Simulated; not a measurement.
# What TiPt (Pm-3m) distorts into, part 3 of 3

Which phase does TiPt (Pm-3m) fall into along its unstable mode, and how much energy does it gain?

DFT PBEsol, scalar-relativistic, plane waves, PAW; PAW set soft_1.

So far. Step 5 (Energy along the mode, all amplitudes (two of the runs …): The lowest of the steps tried is at 0.22 Å, 30.9 meV/atom below the parent; the bottom of the well need not coincide with a step. Step 7 (The new phase in its own primitive cell): The largest force component left is 0.073 meV/Å and the pressure is 0.000 GPa, within the tolerances set. The cell now holds 15.11 Å³/atom. The relaxed cell has a, b, c = 4.574, 2.739, 4.823 Å (conventional setting).

## 8. Modes of the new phase, k-mesh 10×16×10

A relaxed structure may still be a saddle point, so its zone-centre modes are computed. No field response is asked, since the mesh shows no gap.

File input.yaml:

```yaml
crystal:
  lattice:
    - [4.5744210188, 0.0, 0.0]
    - [0.0, 2.7393618379, 0.0]
    - [0.0, 0.0, 4.823143956]
  atoms:
    - { symbol: Ti, position: [0.25, 0.5, 0.8037209549] }
    - { symbol: Ti, position: [0.75, 0.5, 0.1962790451] }
    - { symbol: Pt, position: [0.25, 0.0, 0.312966379] }
    - { symbol: Pt, position: [0.75, 0.0, 0.687033621] }
kpoints:
  mp_grid: { grid: [10, 16, 10] }
hamiltonian:
  xc: pbesol
  pseudopotentials: { kind: paw, paw: { folder: soft_1 }, xc_functional: pbe }
scf:
  occupations: { method: methfessel_paxton, width: 0.2 }
output:
  eigenvalues: true
phonons:
  method: dfpt
```

Started as:

```console
$ dft run input.yaml --threads 4 --pin off --max-ram 10240MiB --backend cpu --events-out ev --progress --plain --runs-dir out
```

Numbers of over 12 decimals in the logs are rounded to 6 here.

The log of the run:

```text
zone centre: on kpoints.mp_grid the ground state, and the responses unless they are solved on pairs of k-points, stand on 324 of the mesh's 1600 k-points, reduced under 4 symmetry operations, with k and −k counted as one. Each operation leaves every solved displacement unchanged or reverses it
[...]
Crystal: 4 atoms, lattice volume = 60.439 Å³
Basis set: ecut = 420 eV, 1167 PW (Γ), exchange–correlation on 64×40×72 points (8 copies of the dense FFT grid, shifted against one another)
Bands: 36, of which v1, the nominal top of the filled ones, is band 30 counted from 1 (29 counted from 0)
Symmetry: 8 space group operations
k-points: 324 of 1600 (irreducible under 4 space group operations, time reversal used)
[...]
SCF iter   1: F=—  HF=-29737.828994 eV  |F-HF|=—  |Δ(HF+E_count)|=         —  Δρ=3.97e-1  dr2=1.90e2  ethr=3.10e-3  ⟨swp⟩=4.6  Hψ=77565  notcnv=0
[...]
SCF iter  12: F=-29722.377726 eV  HF=-29722.377726 eV  |F-HF|=2.18e-11  |Δ(HF+E_count)|=  5.46e-11  S|Δr|=    0.00e0  Δρ=1.15e-7  dr2=8.06e-12  ethr=1.00e-12  ⟨swp⟩=10.0  Hψ=65460  notcnv=0
SCF 1 converged in 12 iterations: F = -29722.377726 eV  dr2 = 8.06e-12
[...]
DFPT response loops at Γ: preconditioner auto → Kerker (q_TF=auto, 2.725 Å⁻¹) (partly filled bands, converged f_vac=0.000); β = 1.00, the filter's whole step (`scf.mixing.beta` (0.50) is not read by the response loops under this deck's `scf.mixing.preconditioner`; to damp them name `kerker` or `kerker_dos`, under which they read `scf.mixing.beta`, and type it under 1.00, their step now; both keys bind the ground state too); Broyden in place of MSR1
SCF converged after 12 iterations
[...]
Free energy (F): -29722.377726 eV
[...]
Internal energy: -29722.378269 eV  (E = F + TS)
E sigma→0 (E₀):  -29722.377862 eV
Entropy (-TS):   0.000543 eV (0.136 meV/atom)
Fermi energy:    19.552954 eV
[...]
--- Band table (eV; the first three rows and the last of 324) ---
  k-point 0: bands = [... 26 lower, 17.3625, 17.4897, 18.5134, 19.3170, 19.3623, 19.5438, 20.2936, 21.4839, ... 8 higher]
  k-point 1: bands = [... 26 lower, 17.3840, 17.4743, 18.5036, 19.2868, 19.3434, 19.5112, 20.2487, 21.7184, ... 8 higher]
  k-point 2: bands = [... 26 lower, 17.4317, 17.4394, 18.4638, 19.2137, 19.3320, 19.4258, 20.1477, 21.7365, ... 8 higher]
  k-point 323: bands = [... 26 lower, 20.0078, 20.0078, 20.2190, 20.2190, 20.7385, 20.7385, 20.8689, 20.8689, ... 8 higher]
--- Phonons (Γ-DFPT): 6 representative perturbations + reference, on 324 of 1600 k-points (Σ response iterations 18) ---
  k mesh reduced under 4 symmetry operations, with k and −k counted as one. Each operation leaves every solved displacement unchanged or reverses it
  ASR residual: 2.088e-5 → 0.000e0 eV/Å²; symmetrization residual: 3.409e-6 eV/Å²
  ASR residual per site (eV/Å²): 1.21e-5 1.21e-5 2.09e-5 2.09e-5
  Γ frequencies (cm⁻¹): 0.00 0.00 0.00 69.98 82.69 104.43 120.34 167.64 182.33 193.51 236.82 256.96
  non-analytic LO–TO correction: not included (Born effective charges unavailable; polar crystals: no LO–TO splitting at Γ)
```

It took 2 min on 4 threads of Arm Neoverse V2, shared host; peak memory 2.4 GiB.

Numbers from this step:

```
sum-rule residual before enforcement                    : 2.09e-5 eV/Å²
point group                                             : mmm
highest optical mode at the zone centre (no LO-TO term) : 257.0 cm⁻¹
lowest optical zone-centre mode                         : 69.98 cm⁻¹
```

Patterns of degenerate modes are one choice out of their space. Modes at Γ, with each element's share of the kinetic energy:

```
mode  frequency (cm⁻¹)  symmetry  Ti %  Pt %
   1               0.0  acoustic    20    80
   2               0.0  acoustic    20    80
   3               0.0  acoustic    20    80
   4              70.0       B3g    22    78
   5              82.7       B2g    14    86
   6             104.4       B3g    78    22
   7             120.3        Ag     6    94
   8             167.6       B2u    80    20
   9             182.3       B1u    80    20
  10             193.5       B3u    80    20
  11             236.8        Ag    94     6
  12             257.0       B2g    86    14
```

Displacements in mode 4 (70.0 cm⁻¹), the largest set to 1:
```
Ti1  0.00 -1.00  0.00
Ti2  0.00  1.00  0.00
Pt3  0.00  0.92  0.00
Pt4  0.00 -0.92  0.00
```

Displacements in mode 7 (120.3 cm⁻¹), the largest set to 1:
```
Ti1  0.00  0.00 -0.50
Ti2  0.00  0.00  0.50
Pt3  0.00  0.00 -1.00
Pt4  0.00  0.00  1.00
```

Before it was imposed, the acoustic sum rule was missed by 2.1e-5 eV/Å². Small misses are needed for a sound result but don't prove that mesh and cutoff are converged. The lowest optical mode is real, 70.0 cm⁻¹.

## 9. What came out

- unstable mode of the parent: q = (0, -0.5, -0.5), 109i cm⁻¹
- depth at the lowest point sampled: 30.9 meV/atom
- largest atomic shift at that point: 0.22 Å
- space group reached (within 0.01 Å): Pmma
- energy gained over the parent (first relaxation, on the mesh of the frozen mode): 165 meV/atom
- volume per atom, phase reached: 15.1 Å³
- lowest optical zone-centre mode, phase reached: 70.0 cm⁻¹
- highest optical mode at the zone centre (no LO-TO term), phase reached: 257 cm⁻¹

**Reading.** Along this mode the structure falls into Pmma, 165 meV/atom below the parent. At the parent's cell the well is 30.92 meV/atom deep on the steps tried, with its lowest point at a shift of 0.22 Å. Relaxing atoms and cell changes the gain by +134.24 meV/atom against the lowest step (energies at zero smearing). Most of the total comes from this relaxation. The new phase has no imaginary mode at the zone centre of its cell; other wavevectors were not checked. Of the 4 patterns followed to their end from this parent, this one reaches the lowest energy. Each path keeps the symmetry of its pattern, so a lower phase may lie along a pattern not tried. With no gap, or one that is small against the smearing, the frequencies hang on the k mesh and the smearing, most of all near Kohn anomalies. Spin-orbit coupling is left out, which can matter for the heavy elements here. The PAW files were made for PBE and serve the other functionals too. A phonon run warned that its eigensolver left some bands unconverged in a pass.

[Logs are printed without paths, hosts, clocks, repeated set-up lines and the standing remarks that a program may print on its own settings, such as how far it seeks lower states.]

[Hosts, paths, dates, database ids (printed as entryN), source tags and the programs' standing remarks are cut or masked in the printed files.]
